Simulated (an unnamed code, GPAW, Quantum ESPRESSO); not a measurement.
# CaS: valence-band photoemission, part 9 of 10

What would valence photoemission of CaS look like, and what sets its shape?

unnamed code, Quantum ESPRESSO 7.5 and GPAW 26.7.0; DFT, PBE, plane-wave PAW, default files, scalar-relativistic (the session's first sound run).

So far. Step 7 (Quantum ESPRESSO: self-consistent run): At this level the gap is 2.35 eV on the k-mesh of the self-consistent run, which can miss the band edges. Step 10 (Quantum ESPRESSO: bands): On this path the gap is indirect, 2.35 eV, with the valence top at Γ and the conduction bottom at X. The least direct gap is 3.16 eV.

The database entry behind the starting cell differs from later determinations by our own check (0.1 to 0.3 % short, probably kX units), so it need not match the best structure at ambient conditions.

## (12) GPAW with atomic orbitals

This step: DFT, PBE, PAW datasets of GPAW, numerical atomic orbitals (LCAO), scalar-relativistic (GPAW 26.7.0).

An atomic-orbital basis pays off in large cells; this run shows what it costs in accuracy.

Contents of run.py:

```python
import json
import numpy as np
from ase import Atoms
from ase.parallel import paropen
from gpaw import GPAW, PW, FermiDirac, Mixer, MixerDif, setup_paths

atoms = Atoms(['Ca', 'S'],
              cell=[[0.0, 2.843, 2.843], [2.843, 0.0, 2.843], [2.843, 2.843, 0.0]],
              scaled_positions=[[0.0, 0.0, 0.0], [0.5, 0.5, 0.5]],
              pbc=(True, True, True))
params = dict(mode='lcao',
              xc='PBE',
              kpts={'size': (8, 8, 8), 'gamma': True},
              occupations=FermiDirac(0.02),
              nbands=-8,
              maxiter=200,
              txt='gs.txt',
              basis='dzp',
              h=0.2)
atoms.calc = calc = GPAW(**params)
atoms.get_potential_energy()
ef = calc.get_fermi_level()
nk, ns = len(calc.get_ibz_k_points()), calc.get_number_of_spins()
out = dict(free=atoms.get_potential_energy(force_consistent=True), ef=ef, nel=calc.get_number_of_electrons(), cell=atoms.cell[:], frac=atoms.get_scaled_positions(wrap=False),
           eig=[[calc.get_eigenvalues(k, s) for k in range(nk)] for s in range(ns)], forces=atoms.get_forces(apply_constraint=False))
dense = calc.fixed_density(kpts={'size': (12, 12, 12), 'gamma': True}, txt='dos.txt')
out['eig_dense'] = [[dense.get_eigenvalues(k, s) for k in range(len(dense.get_ibz_k_points()))] for s in range(ns)]
dos = dense.dos(shift_fermi_level=False)
e = ef + np.arange(-28, 12, 0.05)
out['e'], out['dos'] = e - ef, dos.raw_dos(e, width=0.1)
kpts = [[0.0, 0.0, 0.0], [0.033333, 0.0, 0.033333], [0.066667, 0.0, 0.066667], [0.1, 0.0, 0.1], ..., [0.5, 0.0, 0.5]]  # list cut here
bands = calc.fixed_density(kpts=kpts, symmetry='off', txt='bands.txt')
out['band_e'] = [[bands.get_eigenvalues(k, s) for k in range(len(kpts))] for s in range(ns)]
with paropen('out.json', 'w') as f:
    json.dump(out, f, default=lambda a: a.tolist())
```

Command:

```
$ OMP_NUM_THREADS=1 mpirun -n 4 gpaw python run.py > run.log
```

Output:

```text
__  _  _
 | _ |_)|_||  |
 |__||  | ||/\| - 26.7.0

units:  Angstrom and eV
cores:  4
OpenMP: True

Versions:

Paths:

Git-hashes:

OMP_NUM_THREADS: 1

Environment variables:
  GPAW_CPUPY:          False
  GPAW_DEBUG:          False
  GPAW_MPI_BACKEND:    cgpaw
  GPAW_MPI_OPTIONS:    None
  GPAW_NO_C_EXTENSION: False
  GPAW_NO_GPU_MPI:     False
  GPAW_TRACE:          False
  GPAW_USE_GPUS:       False

Input parameters:
  mode=LCAO(),
  basis={'default': 'dzp'},
  h=0.2,
  kpts=MonkhorstPack(size=(8, 8, 8), gamma=True),
  maxiter=200,
  nbands=-8,
  occupations=Occupations(name='fermi-dirac', width=0.02, fixmagmom=False),
  xc=XC(name='PBE')

                S

       Ca

Atoms  # Å, Bohr magnetons
|   | symbol |        x |        y |        z |    initial magnetic moments |
|---|--------|----------|----------|----------|-----------------------------|
| 0 |     Ca | 0.000000 | 0.000000 | 0.000000 | ( 0.0000,  0.0000,  0.0000) |
| 1 |      S | 2.843000 | 2.843000 | 2.843000 | ( 0.0000,  0.0000,  0.0000) |

Unit cell  # Å
| periodic |        x |        y |        z |  lengths |    angles |
|----------|----------|----------|----------|----------|-----------|
|      yes | 0.000000 | 2.843000 | 2.843000 | 4.020609 | 60.000000 |
|      yes | 2.843000 | 0.000000 | 2.843000 | 4.020609 | 60.000000 |
|      yes | 2.843000 | 2.843000 | 0.000000 | 4.020609 | 60.000000 |

Number of symmetries: 48
Symmetry operations  # r_c * U_cc + t_c -> r_c
|    | kind |            matrix            |
|----|------|------------------------------|
|  0 |  σ   |  1, 0, 0,  1, 0,-1,  1,-1, 0 |
|  1 |  C2  |  1, 0, 0,  1,-1, 0,  1, 0,-1 |
|  2 |  E   |  1, 0, 0,  0, 1, 0,  0, 0, 1 |
|  3 |  σ   |  1, 0, 0,  0, 0, 1,  0, 1, 0 |
|  4 |  C4  |  1, 0,-1,  1, 0, 0,  1,-1, 0 |
|  5 |  S6  |  1, 0,-1,  1,-1, 0,  1, 0, 0 |
|  6 |  σ   |  1, 0,-1,  0, 1,-1,  0, 0,-1 |
|  7 |  C3  |  1, 0,-1,  0, 0,-1,  0, 1,-1 |
|  8 |  S6  |  1,-1, 0,  1, 0, 0,  1, 0,-1 |
|  9 |  C4  |  1,-1, 0,  1, 0,-1,  1, 0, 0 |
| 10 |  C3  |  1,-1, 0,  0,-1, 1,  0,-1, 0 |
| 11 |  σ   |  1,-1, 0,  0,-1, 0,  0,-1, 1 |
| 12 |  σ   |  0, 1, 0,  1, 0, 0,  0, 0, 1 |
| 13 |  C4  |  0, 1, 0,  0, 1,-1, -1, 1, 0 |
| 14 |  C3  |  0, 1, 0,  0, 0, 1,  1, 0, 0 |
| 15 |  S6  |  0, 1, 0, -1, 1, 0,  0, 1,-1 |
| 16 |  C2  |  0, 1,-1,  1, 0,-1,  0, 0,-1 |
| 17 |  σ   |  0, 1,-1,  0, 1, 0, -1, 1, 0 |
| 18 |  S4  |  0, 1,-1,  0, 0,-1,  1, 0,-1 |
| 19 |  C4  |  0, 1,-1, -1, 1, 0,  0, 1, 0 |
| 20 |  C3  |  0, 0, 1,  1, 0, 0,  0, 1, 0 |
| 21 |  σ   |  0, 0, 1,  0, 1, 0,  1, 0, 0 |
| 22 |  S6  |  0, 0, 1,  0,-1, 1, -1, 0, 1 |
| 23 |  C4  |  0, 0, 1, -1, 0, 1,  0,-1, 1 |
| 24 |  S4  |  0, 0,-1,  1, 0,-1,  0, 1,-1 |
| 25 |  C3  |  0, 0,-1,  0, 1,-1,  1, 0,-1 |
| 26 |  C2  |  0, 0,-1,  0,-1, 0, -1, 0, 0 |
| 27 |  S6  |  0, 0,-1, -1, 0, 0,  0,-1, 0 |
| 28 |  S4  |  0,-1, 1,  1,-1, 0,  0,-1, 0 |
| 29 |  C4  |  0,-1, 1,  0, 0, 1, -1, 0, 1 |
| 30 |  C2  |  0,-1, 1,  0,-1, 0,  1,-1, 0 |
| 31 |  σ   |  0,-1, 1, -1, 0, 1,  0, 0, 1 |
| 32 |  C3  |  0,-1, 0,  1,-1, 0,  0,-1, 1 |
| 33 |  S6  |  0,-1, 0,  0, 0,-1, -1, 0, 0 |
| 34 |  S4  |  0,-1, 0,  0,-1, 1,  1,-1, 0 |
| 35 |  C2  |  0,-1, 0, -1, 0, 0,  0, 0,-1 |
| 36 |  C2  | -1, 1, 0,  0, 1, 0,  0, 1,-1 |
| 37 |  S6  | -1, 1, 0,  0, 1,-1,  0, 1, 0 |
| 38 |  S4  | -1, 1, 0, -1, 0, 1, -1, 0, 0 |
| 39 |  C3  | -1, 1, 0, -1, 0, 0, -1, 0, 1 |
| 40 |  S6  | -1, 0, 1,  0, 0, 1,  0,-1, 1 |
| 41 |  C2  | -1, 0, 1,  0,-1, 1,  0, 0, 1 |
| 42 |  C3  | -1, 0, 1, -1, 1, 0, -1, 0, 0 |
| 43 |  S4  | -1, 0, 1, -1, 0, 0, -1, 1, 0 |
| 44 |  C2  | -1, 0, 0,  0, 0,-1,  0,-1, 0 |
| 45 |  i   | -1, 0, 0,  0,-1, 0,  0, 0,-1 |
| 46 |  σ   | -1, 0, 0, -1, 1, 0, -1, 0, 1 |
| 47 |  C2  | -1, 0, 0, -1, 0, 1, -1, 1, 0 |

BZ-sampling:
  Number of BZ points: 512
  Number of IBZ points: 29

  Monkhorst-Pack size: [8, 8, 8]
  Monkhorst-Pack shift: [0.0625, 0.0625, 0.0625]

K-points  # in reciprocal-cell coordinates
|     |                                coordinates |     weight |
|-----|--------------------------------------------|------------|
|   0 | (  0.00000000,   0.00000000,   0.00000000) | 0.00195312 |
|   1 | (  0.12500000,   0.12500000,   0.00000000) | 0.01171875 |
|   2 | (  0.12500000,   0.12500000,   0.12500000) | 0.01562500 |
|   3 | (  0.25000000,   0.12500000,   0.12500000) | 0.02343750 |
|   4 | (  0.25000000,   0.25000000,   0.00000000) | 0.01171875 |
|   5 | (  0.25000000,   0.25000000,   0.12500000) | 0.04687500 |
|   6 | (  0.25000000,   0.25000000,   0.25000000) | 0.01562500 |
|   7 | (  0.37500000,   0.25000000,  -0.37500000) | 0.04687500 |
|   8 | (  0.37500000,   0.25000000,   0.12500000) | 0.04687500 |
|   9 | (  0.37500000,   0.25000000,   0.25000000) | 0.04687500 |
| ... |                                            |            |
|  28 | (  0.50000000,   0.50000000,   0.50000000) | 0.00781250 |

basis functions: 42
Spin-components: 1 (collinear spins)
Bands:           16
Projectors:      10
Spin-degeneracy: 2
Datatype:        <class 'complex'>

  Storage: CPU
  Wave functions: 311_808 bytes (77_952 per core)

Parallelization:
  kpt:    4
  domain: 1
  band:   1

Density:
  Valence electrons: 16.0
  Components: 1
  Grid points: [16 16 16]
  Charge: 0.0  # |e|

Potential:
  Grid points: [16 16 16]

species:
  Ca:
    name:    Calcium
    Z:       20.0
    valence: 10
    core:    10
    charge:  0.0  # [|e|]
    file:    Ca.PBE.gz
    compensation charges:
      type: gauss
      rc: 0.37  # [Å]
      lmax: 2
    cutoffs:
      filter: 2.10  # [Å]
      core: 1.17  # [Å]
    projectors
    | kind |    occ | energy [eV] | rcut [Å] |
    |------|--------|-------------|----------|
    |   3s |  2.000 |     -47.086 |    1.175 |
    |   4s |  2.000 |      -3.766 |    1.175 |
    |   3p |  6.000 |     -28.008 |    1.154 |
    |    p |        |      -0.797 |    1.154 |
    |    d |        |       0.000 |    0.937 |

    LCAO basis set for Ca:
      Name: dzp
      File: Ca.dzp.basis.gz
      Number of radial functions: 11
      Number of spherical harmonics: 29
        l=0, rc=3.8906 Bohr: 3s-sz confined orbital
        l=0, rc=10.7812 Bohr: 4s-sz confined orbital
        l=1, rc=4.4531 Bohr: 3p-sz confined orbital
        l=1, rc=13.9219 Bohr: 4p-sz confined orbital
        l=2, rc=8.8594 Bohr: 3d-sz confined orbital
        l=0, rc=2.2188 Bohr: 3s-dz split-valence wave
        l=0, rc=6.6719 Bohr: 4s-dz split-valence wave
        l=1, rc=2.6406 Bohr: 3p-dz split-valence wave
        l=1, rc=8.6719 Bohr: 4p-dz split-valence wave
        l=2, rc=5.1250 Bohr: 3d-dz split-valence wave
[...]
| 34 |  S4  |  0,-1, 0,  0,-1, 1,  1,-1, 0 |
| 35 |  C2  |  0,-1, 0, -1, 0, 0,  0, 0,-1 |
| 36 |  C2  | -1, 1, 0,  0, 1, 0,  0, 1,-1 |
| 37 |  S6  | -1, 1, 0,  0, 1,-1,  0, 1, 0 |
| 38 |  S4  | -1, 1, 0, -1, 0, 1, -1, 0, 0 |
| 39 |  C3  | -1, 1, 0, -1, 0, 0, -1, 0, 1 |
| 40 |  S6  | -1, 0, 1,  0, 0, 1,  0,-1, 1 |
| 41 |  C2  | -1, 0, 1,  0,-1, 1,  0, 0, 1 |
| 42 |  C3  | -1, 0, 1, -1, 1, 0, -1, 0, 0 |
| 43 |  S4  | -1, 0, 1, -1, 0, 0, -1, 1, 0 |
| 44 |  C2  | -1, 0, 0,  0, 0,-1,  0,-1, 0 |
| 45 |  i   | -1, 0, 0,  0,-1, 0,  0, 0,-1 |
| 46 |  σ   | -1, 0, 0, -1, 1, 0, -1, 0, 1 |
| 47 |  C2  | -1, 0, 0, -1, 0, 1, -1, 1, 0 |

BZ-sampling:
  Number of BZ points: 512
  Number of IBZ points: 29

  Monkhorst-Pack size: [8, 8, 8]
  Monkhorst-Pack shift: [0.0625, 0.0625, 0.0625]

K-points  # in reciprocal-cell coordinates
|     |                                coordinates |     weight |
|-----|--------------------------------------------|------------|
|   0 | (  0.00000000,   0.00000000,   0.00000000) | 0.00195312 |
|   1 | (  0.12500000,   0.12500000,   0.00000000) | 0.01171875 |
|   2 | (  0.12500000,   0.12500000,   0.12500000) | 0.01562500 |
|   3 | (  0.25000000,   0.12500000,   0.12500000) | 0.02343750 |
|   4 | (  0.25000000,   0.25000000,   0.00000000) | 0.01171875 |
|   5 | (  0.25000000,   0.25000000,   0.12500000) | 0.04687500 |
|   6 | (  0.25000000,   0.25000000,   0.25000000) | 0.01562500 |
|   7 | (  0.37500000,   0.25000000,  -0.37500000) | 0.04687500 |
|   8 | (  0.37500000,   0.25000000,   0.12500000) | 0.04687500 |
|   9 | (  0.37500000,   0.25000000,   0.25000000) | 0.04687500 |
| ... |                                            |            |
|  28 | (  0.50000000,   0.50000000,   0.50000000) | 0.00781250 |

basis functions: 42
Spin-components: 1 (collinear spins)
Bands:           16
Projectors:      10
Spin-degeneracy: 2
Datatype:        <class 'complex'>

  Storage: CPU
  Wave functions: 311_808 bytes (77_952 per core)

Parallelization:
  kpt:    4
  domain: 1
  band:   1

Density:
  Valence electrons: 16.0
  Components: 1
  Grid points: [16 16 16]
  Charge: 0.0  # |e|

Potential:
  Grid points: [16 16 16]

species:
  Ca:
    name:    Calcium
    Z:       20.0
    valence: 10
    core:    10
    charge:  0.0  # [|e|]
    file:    Ca.PBE.gz
    compensation charges:
      type: gauss
      rc: 0.37  # [Å]
      lmax: 2
    cutoffs:
      filter: 2.10  # [Å]
      core: 1.17  # [Å]
    projectors
    | kind |    occ | energy [eV] | rcut [Å] |
    |------|--------|-------------|----------|
    |   3s |  2.000 |     -47.086 |    1.175 |
    |   4s |  2.000 |      -3.766 |    1.175 |
    |   3p |  6.000 |     -28.008 |    1.154 |
    |    p |        |      -0.797 |    1.154 |
    |    d |        |       0.000 |    0.937 |

    LCAO basis set for Ca:
      Name: dzp
      File: Ca.dzp.basis.gz
      Number of radial functions: 11
      Number of spherical harmonics: 29
        l=0, rc=3.8906 Bohr: 3s-sz confined orbital
        l=0, rc=10.7812 Bohr: 4s-sz confined orbital
        l=1, rc=4.4531 Bohr: 3p-sz confined orbital
        l=1, rc=13.9219 Bohr: 4p-sz confined orbital
        l=2, rc=8.8594 Bohr: 3d-sz confined orbital
        l=0, rc=2.2188 Bohr: 3s-dz split-valence wave
        l=0, rc=6.6719 Bohr: 4s-dz split-valence wave
        l=1, rc=2.6406 Bohr: 3p-dz split-valence wave
        l=1, rc=8.6719 Bohr: 4p-dz split-valence wave
        l=2, rc=5.1250 Bohr: 3d-dz split-valence wave
        l=1, rc=10.7812 Bohr: p-type Gaussian polarization
      Number of RI-basis functions 0

  S:
    name:    Sulfur
    Z:       16.0
    valence: 6
    core:    10
    charge:  0.0  # [|e|]
    file:    S.PBE.gz
    compensation charges:
      type: gauss
      rc: 0.24  # [Å]
      lmax: 2
    cutoffs:
      filter: 1.77  # [Å]
      core: 1.66  # [Å]
    projectors
    | kind |    occ | energy [eV] | rcut [Å] |
    |------|--------|-------------|----------|
    |   3s |  2.000 |     -17.254 |    0.974 |
    |   3p |  4.000 |      -7.008 |    0.979 |
    |    s |        |       9.957 |    0.974 |
    |    p |        |      20.203 |    0.979 |
    |    d |        |       0.000 |    0.900 |

    LCAO basis set for S:
      Name: dzp
      File: S.dzp.basis.gz
      Number of radial functions: 5
      Number of spherical harmonics: 13
        l=0, rc=5.5156 Bohr: 3s-sz confined orbital
        l=1, rc=6.9375 Bohr: 3p-sz confined orbital
        l=0, rc=3.0469 Bohr: 3s-dz split-valence wave
        l=1, rc=3.9375 Bohr: 3p-dz split-valence wave
        l=2, rc=6.9375 Bohr: d-type Gaussian polarization
      Number of RI-basis functions 0

Reference energy: -29368.489130  # eV

eigensolver:
  <gpaw.new.lcao.eigensolver.LCAOEigensolver object at 0x1007d7d2c3b0>
density mixing:
  MSR1-Mixer
  Pratt-step length: 0.05
  Maximum mixing coefficient: 0.75
  Old densities: 10
  SVD Regularization: 0.005
  Good broyden scale: 1.0
  Trust region scale: 1.0
  Backstep threshold: 4.0
  History deletion threshold: 6.0
  Fourier metric: weight=20.0, sigma=0.015

occupation numbers:
  Fermi-Dirac:
    width: 0.0200  # eV

FastPoissonSolver using
    Stencil: 12*3+1=37 point O(h^6) finite-difference Laplacian
    FFT axes: [np.int64(0), np.int64(1), np.int64(2)]
    FST axes: []

xc functional:
  name: PBE with 2 nearest neighbor stencil
interpolation: tri-quintic # 5. degree polynomial

convergence criteria:
- Maximum [total energy] change in last 3 cyles: 0.0005 eV / valence electron
- Maximum integral of absolute [dens]ity change: 0.0001 electrons / valence electron
- Maximum integral of absolute [eigenst]ate change: 4e-08 eV^2 / valence electron
maximum number of iterations: 200

SCF iterations
|iter     |      energy | eigst |  dens |
|---------|-------------|-------|-------|
|iter:   1|   -9.898837 |      c|       |
|iter:   2|   -9.898815 |      c| -1.33 |
|iter:   3|   -9.925228 |      c| -1.35 |
|iter:   4|   -9.930091 |      c| -1.94 |
|iter:   5|   -9.930138c|      c| -2.73 |
|iter:   6|   -9.930135c|      c| -3.67 |
|iter:   7|   -9.930135c|      c| -4.28c|

Converged in 7 steps
Energy contributions relative to reference atoms: (reference = -29368.489130)

Energy contributions:
  Kinetic:          15.488294
  Coulomb:         -13.424906
  Zero:              0.101048
  External:          0.000000
  Xc:              -12.094571
  Entropy:          -0.000000
  Spinorbit:         0.000000
  ----------------------------
  Free energy:      -9.930135
  Extrapolated:     -9.930135

dipole moment: (-18.737379, -18.737379, -18.737379)  # |e|*Ang

Fermi level: 5.207
Eigenvalues  # (at kpt = [0.000, 0.000, 0.000])
| band index |      eig [eV] | occ [0-2] |
|------------|---------------|-----------|
|          0 |       -34.947 |     2.000 |
|          1 |       -15.933 |     2.000 |
|          2 |       -15.933 |     2.000 |
|          3 |       -15.930 |     2.000 |
|          4 |        -7.090 |     2.000 |
|          5 |         4.262 |     2.000 |
|          6 |         4.262 |     2.000 |
|          7 |         4.264 |     2.000 |
|          8 |         8.403 |     0.000 |
|          9 |         8.447 |     0.000 |
|         10 |         8.447 |     0.000 |
|         11 |         8.448 |     0.000 |
|         12 |         9.077 |     0.000 |
|         13 |         9.077 |     0.000 |
|         14 |        17.683 |     0.000 |
|         15 |        17.683 |     0.000 |

Gap: 2.387 eV
Transition (v -> c):
  (s=0, k=0, n=7, [0.00, 0.00, 0.00]) -> (s=0, k=24, n=8, [0.50, 0.50, 0.00])
Direct/indirect transitions are different
Direct gap: 3.202 eV
Transition at: (s=0, k=24, n=7, [0.50, 0.50, 0.00])

Forces  # eV/Ang
|        x |        y |        z |
|----------|----------|----------|
| -0.00000 |  0.00000 |  0.00000 |  # Ca   0
|  0.00000 | -0.00000 | -0.00000 |  # S    1

```

This step gave:

- free energy: -9.930 eV
- Fermi energy: 5.207 eV
- gap on the path: 2.387 eV
- least direct gap on the path: 3.202 eV
- gap from the DOS mesh: 2.387 eV

(Continued in part 10 of 10.)

[Logs are printed without paths, hosts, clocks, repeated set-up lines and the standing remarks that a program may print on its own settings, such as how far it seeks lower states.]

[Hosts, paths, dates, database ids (printed as entryN), source tags and the programs' standing remarks are cut or masked in the printed files.]

[Maps of the electrostatic potential energy from the unnamed code leave out the sawtooth potential of an applied field or a dipole correction, so their vacuum need not be flat; work functions include it.]

[Peak lists hold at most the 14 tallest peaks of each spectrum; further lines can be left out.]
